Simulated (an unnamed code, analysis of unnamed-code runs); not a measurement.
# V_O (F centre) in CaO (Fm-3m), charge +1, part 2 of 2

How does the lattice of CaO (Fm-3m) respond to V_O (F centre) at charge +1, and which states lie at the filling edge? The model is a cell of 128 host atoms with 1 O taken out.

unnamed code; plane-wave PAW DFT, PBE; relaxation and single points of a defect supercell at fixed charge in a uniform background.

So far: Starting point; Relaxation, PBE.

## 3. Single point

Level of this step: plane-wave PAW DFT, PBE; single point of a charged defect supercell on the structure relaxed with PBE (unnamed code).

This run also reports how far each state near the gap is spread, and the spin density at the nuclei.

qp1_M1.point/input.yaml

```yaml
crystal:
  checkpoint: "../qp1_M1.relax_smeared.run"
  host: checkpoint
total_charge: 1
basis:
  ecutwfc: 420
  xc_grid: 2
hamiltonian:
  xc: pbe
kpoints:
  mp_grid: { grid: [1, 1, 1] }
magnetization:
  spin_polarized: true
  initial_magnetization: 1
  spin_locking: { lock_magnetization: hard }
scf:
  occupations: { method: fermi_dirac, width: 0.01 }
  max_iter: 100
output:
  forces: true
  eigenvalues: true
  charged_corrections:
    epsilon: 3.79
    static_epsilon: 16.73
    defect_position: [0.375, 0.625, 0.375]
  eigenstates: { localisation: true }
  populations: true
  efg: {}
  band_densities: [{ bands: [v1, v1] }, { bands: [c1, c1] }]
  write_density: true
  write_potential: true
  volumetric_format: npy
  elf: true
checkpoint:
  read: "../qp1_M1.relax_smeared.run"
  write: "../qp1_M1.point.run"
  compress: false
  write_wavefunctions: false
  write_every: 100000
```

The run is started by

```
> dft run input.yaml --threads 4 --pin off --max-ram 18841MiB --backend cpu --events-out ev --progress --plain --runs-dir out
```

Numbers of over 12 decimals in the logs are rounded to 6 here.

The log of the run:

```text
[...]
Warning: the atoms were moved onto the symmetric positions of the space group found under crystal.symmetry.tolerance 1.0e-5 (fractional; [...]
Warning: checkpoint.read: the run can stay near the saved state's solution: 116 site(s) moved relative to the saved geometry (max |Δs| = 6.368e-6 fractional); [...]
crystal.checkpoint: the structure is that of <dir>, a `relax` run, at its step 5: its result, under pbe at a charge of 1 e; 127 atoms read, 0 with a starting moment; crystal.structure_sha256 for this input is
[...]
Crystal: 127 atoms, lattice volume = 1803.628 Å³
Basis set: ecut = 420 eV, 35149 PW (Γ), exchange–correlation on 192×192×192 points (8 copies of the dense FFT grid, shifted against one another)
Bands: 636, of which v1, the nominal top of the filled ones, is band 509 counted from 1 (508 counted from 0)
Symmetry: 48 space group operations
[...]
k-points: 1
[...]
Starting moments: Σ|m| = 1 μB on 127 of 127 sites; this step starts from the density that it was given
[...]
iter 1 solved again at ethr=3.55e-8 eV; its pass at ethr=3.10e-3 eV (dr2=3.61e-4 eV) is discarded
SCF iter   1: F=—  HF=-152252.809542 eV  |F-HF|=—  |Δ(HF+E_count)|=         —  Δρ=4.25e-7 (↑4.19e-7 ↓4.25e-7)  dr2=6.26e-9  dr2_m=4.62e-10  M=1.000 μB ∫|m|=1.024 μB  β_m=0.30  ethr=3.55e-8  ⟨swp⟩=22.5  Hψ=17732  notcnv=0  defer=18
eigensolver tolerance schedule: the retry pair's looser diagonalisation over-reported the residual by 57556.98 of it (diagonalisation noise at 1.93 of the residual, at the tolerance the schedule requests for it); [...]
[...]
spin=Collinear: Resta preconditioning applied to the charge; magnetization (m = ρ↑ − ρ↓) channel mixes plain (no charge-response kernel on spin).
SCF iter   2: F=—  HF=-152252.804571 eV  |F-HF|=—  |Δ(HF+E_count)|=   4.97e-3  Δρ=3.03e-7 (↑3.00e-7 ↓3.03e-7)  dr2=3.31e-9  dr2_m=2.29e-10  M=1.000 μB ∫|m|=1.024 μB  β_m=0.61  ethr=1.00e-12  ⟨swp⟩=26.0  Hψ=9974  notcnv=0
SCF iter   3: F=-152252.804571 eV  HF=-152252.804571 eV  |F-HF|=3.20e-10  |Δ(HF+E_count)|=   3.14e-9  Δρ=1.31e-7 (↑1.30e-7 ↓1.31e-7)  dr2=1.06e-9  dr2_m=4.26e-12  M=1.000 μB ∫|m|=1.024 μB  ethr=1.00e-12  ⟨swp⟩=4.0  Hψ=5765  notcnv=0
SCF 1 converged in 3 iterations: F = -152252.804571 eV  dr2 = 1.06e-9
[...]
SCF converged after 3 iterations
Magnetization: 1.0000 μB (509.0000 up, 508.0000 down)
Absolute magnetization: 1.0259 μB (∫|ρ↑−ρ↓|, with the PAW one-centre terms)
[...]
Per-site moments (μB) at R_I (Å): [(0.00023483, 0.994565), (2.857334435723681e-5, 0.995181), (0.000275734, 0.990729), [... 124 left out ...]
Free energy (F): -152252.804571 eV
[...]
Internal energy: -152252.804571 eV  (E = F + TS)
E sigma→0 (E₀):  -152252.804571 eV
Fermi energy:    9.864557 (↑ 10.165337, ↓ 9.023905) eV
[...]
--- Forces (eV/Å), atoms counted from 1 ---
  atom   1  Ca    -0.00000000    -0.00033699    -0.00000000
  atom   2  O     -0.00002441     0.00000305    -0.00002441
  [... 41 atoms left out ...]
  atom  44  O      0.00024693     0.00000000     0.00024693
  [... 1 atom left out ...]
  atom  46  O      0.00000000    -0.00024693     0.00024693
  [... 3 atoms left out ...]
  atom  50  O      0.00024693     0.00024693     0.00000000
  [... 1 atom left out ...]
  atom  52  Ca    -0.00000000    -0.00000000     0.00006705
  [... 5 atoms left out ...]
  atom  58  Ca    -0.00000000     0.00006705     0.00000000
  [... 1 atom left out ...]
  atom  60  Ca    -0.00006705    -0.00000000     0.00000000
  [... 14 atoms left out ...]
  atom  75  O      0.00024693    -0.00024693    -0.00000000
  [... 6 atoms left out ...]
  atom  82  Ca     0.00006705    -0.00000000    -0.00000000
  [... 1 atom left out ...]
  atom  84  Ca    -0.00000000    -0.00006705    -0.00000000
  [... 5 atoms left out ...]
  atom  90  Ca    -0.00000000    -0.00000000    -0.00006705
  [... 37 atoms left out ...]
  max |Σ_I F_I| component: 1.63e-19 eV/Å
--- PAW observables at the nuclei: V_zz in 10²¹ V/m², potentials from the cell's mean, atoms counted from 1 ---
  [... 86 lines on atoms farther from the defect left out ...]
  atom  44  O  V_zz =    +0.527878   η = 0.6970   by run symmetry: allowed
            electrostatic potential = -624.351713 V   contact ρ = 2156.791232 e/Å³   contact ρ_s (e/Å³): all electrons +0.040786, valence +0.045760
  [... 2 lines on atoms farther from the defect left out ...]
  atom  46  O  V_zz =    +0.527878   η = 0.6970   by run symmetry: allowed
[...]
atom  50  O  V_zz =    +0.527878   η = 0.6970   by run symmetry: allowed
[...]
atom  52  Ca V_zz =    +2.701622   η = 0.0000   by run symmetry: allowed
[...]
atom  58  Ca V_zz =    +2.701622   η = 0.0000   by run symmetry: allowed
[...]
atom  60  Ca V_zz =    +2.701622   η = 0.0000   by run symmetry: allowed
[...]
atom  75  O  V_zz =    +0.527878   η = 0.6970   by run symmetry: allowed
[...]
atom  82  Ca V_zz =    +2.701622   η = 0.0000   by run symmetry: allowed
[...]
atom  84  Ca V_zz =    +2.701622   η = 0.0000   by run symmetry: allowed
[...]
atom  90  Ca V_zz =    +2.701622   η = 0.0000   by run symmetry: allowed
[...]
--- Charged-cell corrections in eV (Makov–Payne, q = +1.000 e, ε = 3.790 of the electrons, 16.730 with the ions) ---
[...]
E_corr1          = +0.450754  (monopole, q²α_M/2εL)
  F Makov-Payne    = n/a  (the rows are of the electrons' constant alone; dft place-levels tells what screens the charge)
[...]
--- Band table (eV) ---
[...]
--- Löwdin populations: 127 sites ---
  site symbol       q [e]    m [muB]
     0     Ca      8.3520     0.0004
     1      O      7.3300     0.0000
  [... 41 atoms left out ...]
    43      O      7.3307     0.0071
  [... 1 atom left out ...]
    45      O      7.3307     0.0071
  [... 3 atoms left out ...]
    49      O      7.3307     0.0071
  [... 1 atom left out ...]
    51     Ca      8.4161     0.0833
  [... 5 atoms left out ...]
    57     Ca      8.4161     0.0833
  [... 1 atom left out ...]
    59     Ca      8.4161     0.0833
  [... 14 atoms left out ...]
    74      O      7.3307     0.0071
  [... 6 atoms left out ...]
    81     Ca      8.4161     0.0833
  [... 1 atom left out ...]
    83     Ca      8.4161     0.0833
  [... 5 atoms left out ...]
    89     Ca      8.4161     0.0833
  [... 37 atoms left out ...]
  spilling = 0.019870 (of n_electrons = 1017.000000)
--- Band densities, each state counted as filled ---
  window                                       electrons  max residual (eV)  cut levels
  bands: [v1, v1]                    1.000000 + 1.000000             7.8e-5           0
  bands: [c1, c1]                    1.000000 + 1.000000             5.8e-5           2
```

It took 2.8 min on 4 threads of Arm Neoverse V1, shared host; peak memory 5.1 GiB.

From eigenstates.tsv, first k-point; energies on the run's zero. The participation number counts the atoms that a state is spread over, of 127; bands count from 0.

```
spin  band  energy (eV)  occupation  participation  largest share on  share
down   502        7.231        1.00           45.6                O4   0.03
down   503        7.231        1.00           47.1               O42   0.03
down   504        7.231        1.00           45.6              O113   0.03
down   505        7.488        1.00           63.8                O2   0.02
down   506        7.488        1.00           63.2              O107   0.02
down   507        7.488        1.00           62.9               O18   0.02
down   508       10.549        0.00           10.2              Ca52   0.13
down   509       11.168        0.00          108.3              Ca56   0.01
down   510       11.168        0.00          108.3              Ca23   0.01
down   511       11.168        0.00          108.3              Ca47   0.01
down   512       12.196        0.00           70.7               Ca1   0.02
  up   503        7.231        1.00           49.8                O2   0.03
  up   504        7.231        1.00           47.2               O34   0.03
  up   505        7.487        1.00           61.7                O4   0.02
  up   506        7.487        1.00           62.0                O4   0.02
  up   507        7.487        1.00           62.2              O113   0.02
  up   508        9.180        1.00            9.5              Ca52   0.13
  up   509       11.161        0.00          108.3              Ca47   0.01
  up   510       11.161        0.00          108.3               Ca5   0.01
  up   511       11.161        0.00          108.3              Ca33   0.01
  up   512       12.164        0.00           17.6              Ca60   0.10
  up   513       12.164        0.00           17.5              Ca52   0.10
```

Under PBE at the zone centre alone, the highest filled state is spin up, spread over 10 of 127 atoms, and the lowest empty one, 1.37 eV above it, is spin down, spread over 10 of 127 atoms.

Löwdin populations of the atoms near the centre, and their excess over far atoms of the same element, which can also hold differences between inequivalent host sites (the log counts sites from 0):

```
atom  distance from the centre (Å)  electrons  excess
Ca82                          2.54      8.416   0.063
Ca52                          2.54      8.416   0.063
Ca84                          2.54      8.416   0.063
Ca58                          2.54      8.416   0.063
Ca90                          2.54      8.416   0.063
Ca60                          2.54      8.416   0.063
 O44                          3.39      7.331   0.000
 O75                          3.39      7.331   0.000
```

The atoms' spheres hold 0.18 of the 1 μB, none over 0.02 μB.

Isotropic hyperfine couplings from the contact spin densities (Fermi contact term with core polarisation, no dipolar part), the largest:

```
atom  isotope  distance from the centre (Å)  contact spin density (e/Å³)  A (MHz)
Ca52     43Ca                          2.54                        0.554    -24.7
Ca58     43Ca                          2.54                        0.554    -24.7
Ca60     43Ca                          2.54                        0.554    -24.7
Ca82     43Ca                          2.54                        0.554    -24.7
Ca84     43Ca                          2.54                        0.554    -24.7
Ca90     43Ca                          2.54                        0.554    -24.7
 O20      17O                          3.39                       0.0408     -3.7
 O22      17O                          3.39                       0.0408     -3.7
 O28      17O                          3.39                       0.0408     -3.7
 O44      17O                          3.39                       0.0408     -3.7
```

Spin density in the ac plane at fractional y = 0.625, through the centre, with atoms of O within 0.45 Å of it.

Ten even steps from '0' (0.000 e/Å³) to '9' (0.072 e/Å³), each cell a mean:
```
000000000000000000000000000000000000000
000000000000000000000000000000000000000
000000000000000000000000000000000000000
000000000000000000000000000000000000000
000000000000000000000000000000000000000
000000000000000000000000000000000000000
000000000000000000000000000000000000000
000000000000000000000000000000000000000
000000000000000000000000000000000000000
000001100000001100000000000000000000000
000000000000000000000000000000000000000
000000000112211000000000000000000000000
000000000134554320000000000000000000000
000000000246788753100000000000000000000
000001000135799986310001000000000000000
000000000013579997531000000000000000000
000000000001246776531000000000000000000
000000000000012344321000000000000000000
000000000000000011110000000000000000000
000000000000000000000000000000000000000
000000000000001100000001100000000000000
000000000000000000000000000000000000000
000000000000000000000000000000000000000
000000000000000000000000000000000000000
```
Columns run along a (13.7 Å), rows up along c (13.7 Å). Atoms in or near the plane, at fractional coordinates: O at (0.13, 0.13), O at (0.13, 0.38), O at (0.13, 0.62), O at (0.13, 0.87), O at (0.37, 0.13), O at (0.37, 0.62), O at (0.37, 0.88), O at (0.62, 0.13), O at (0.62, 0.38), O at (0.62, 0.62), O at (0.62, 0.88), O at (0.87, 0.13), O at (0.87, 0.38), O at (0.88, 0.62) and more.

Electrostatic potential energy in the ac plane at fractional y = 0.625, through the centre, with atoms of O within 0.45 Å of it. With pseudopotentials it is smooth inside the atoms' cores, unlike the true potential.

Values in eV, 13 rows by 16 columns, each cell a mean:
```
 11   7  10   9  11   7   9   9  11   7  10   9  11   7   9   9
 11 -12 -20  10  11 -12 -20  10  11 -12 -19  10  11 -12 -19  10
  9  10   5  11   9  10   5  11   9  10   5  11   9  10   5  11
 11  11  10   9  11  11  10   9  11  11  10   9  11  11  10   9
 11 -11 -12  10  11 -12 -10  10  11 -13 -11  10  11 -12 -11  10
 10   7  -6  11  10   7  -6  11  10   7  -5  10  10   7  -5  11
 10  10  11  10  10  10  10  10  10  10  10  10  10  10  10  10
 11  -6  -3  10  10  12  11  10  11  -8  -1  10  11  -7  -2  10
 10   2 -15  10  10  11  12  11  10   1 -13  10  10   2 -14  10
 10  10  11  10  10  10  10  10  10  10  11  10  10  10  11  10
 11   0   5  10  11  -1   5  10  11  -1   5  10  11   0   5  10
 10  -5 -21  10  10  -5 -20  10  10  -6 -19  10  10  -5 -20  10
  9  10  10  11   9  10  10  11   9  10  10  11   9  10  10  11
```
Columns run along a (13.7 Å; values clipped at the 3rd and 97th percentile), rows up along c (13.7 Å). Atoms in or near the plane, at fractional coordinates: O at (0.13, 0.13), O at (0.13, 0.38), O at (0.13, 0.62), O at (0.13, 0.87), O at (0.37, 0.13), O at (0.37, 0.62), O at (0.37, 0.88), O at (0.62, 0.13), O at (0.62, 0.38), O at (0.62, 0.62), O at (0.62, 0.88), O at (0.87, 0.13), O at (0.87, 0.38), O at (0.88, 0.62) and more.

ELF in the ac plane at fractional y = 0.625, through the centre, with atoms of O within 0.45 Å of it. It is the smooth field of the valence electrons, not physical close to the nuclei.

Ten even steps from '0' (0.02) to '9' (0.99), each cell a mean:
```
023431000002343100001343210000134320000
047877510015787641002678763000367775200
037855762004775675101587467410268647730
003776785101477677400157668730036767862
000256775100025776410003677630001467752
000001121000000121100000012100000011210
013331000002332100001343210000134320000
047777510015787640002678763000368875200
037855762014775675101586467410268647730
003776785101577677400157668730026767862
000156775200036776410003677630001467752
000001222100001222100000012100000011210
023431000012443100001343210000134320000
047877520015899741002677763000367775200
037855763014899996202686477410268647730
003776786201589998410267668630036767862
000146775100026787410013677630001467752
000001111000001121100000011100000001110
023431000002443200002344210000134320000
047877510015787741002677763000367775200
037855762004775675101586477410268657730
003776785101477677400257678730036767862
000156775100025676410003677630001467752
000001111000000111100000011100000001110
```
Columns run along a (13.7 Å), rows up along c (13.7 Å). Atoms in or near the plane, at fractional coordinates: O at (0.13, 0.13), O at (0.13, 0.38), O at (0.13, 0.62), O at (0.13, 0.87), O at (0.37, 0.13), O at (0.37, 0.62), O at (0.37, 0.88), O at (0.62, 0.13), O at (0.62, 0.38), O at (0.62, 0.62), O at (0.62, 0.88), O at (0.87, 0.13), O at (0.87, 0.38), O at (0.88, 0.62) and more.

From the caveats of place-levels on the PBE run of this state at the zone centre alone, each cut to its opening words:

- charge +1 (1 μB): its only k-point is the zone centre, where a defect's energies can be off by tenths of an eV or more
- charge +1 (1 μB): flagged: stability check not made

## 4. Summary of results

```
charge                                                                 : +1
total moment                                                           : 1.00 μB, locked in the input
energy gained in the first finished relaxation of this state as set up : 2.13 eV, from the randomly displaced start
largest displacement from the ideal sites                              : 0.12 Å
atoms nearest to the centre                                            : Ca 2.54, Ca 2.54, Ca 2.54, Ca 2.54, Ca 2.54, Ca 2.54 Å
highest filled state at the first k-point                              : spin up, spread over 10 of 127 atoms
lowest empty state at the first k-point                                : 1.37 eV above it, spin down, spread over 10 of 127 atoms
largest contact hyperfine coupling                                     : -25 MHz (43Ca, Ca52)
```

**Reading.** At charge +1 the cell relaxes by 2.13 eV from its start (a figure that depends in part on that start) in its first finished relaxation; after the last one (PBE) atoms stand up to 0.12 Å from the ideal sites; at the first k-point the highest filled state is spread over 10 of 127 atoms and the lowest empty one lies 1.37 eV above it. place-levels (PBE) holds charge +1 at 1 μB. The energy fell by 2.132 eV from the randomly displaced start; against the sites as typed, Ca90 ends farthest off, by 0.12 Å. Against a neutral run at the same places, place-levels reads the difference in charge as narrow (1.29 Å where it is widest against the cell, wide from 1.93 Å); the carrier so read can be that of either run. Keep in mind: sampling at the zone centre alone can move energies of charged and open-shell states by tenths of an eV or more in cells of this size; PBE makes the gap too small and tends to spread out bound carriers.

[Logs are printed without paths, hosts, clocks, repeated set-up lines and the standing remarks that a program may print on its own settings, such as how far it seeks lower states.]

[Hosts, paths, dates, database ids (printed as entryN), source tags and the programs' standing remarks are cut or masked in the printed files.]

[A defect's name tells the site on which it was built; relaxed atoms can leave that site.]

[For some hosts the program warned that the k-mesh of the response run may be too coarse for force constants and the static dielectric constant; such warnings are not shown here.]
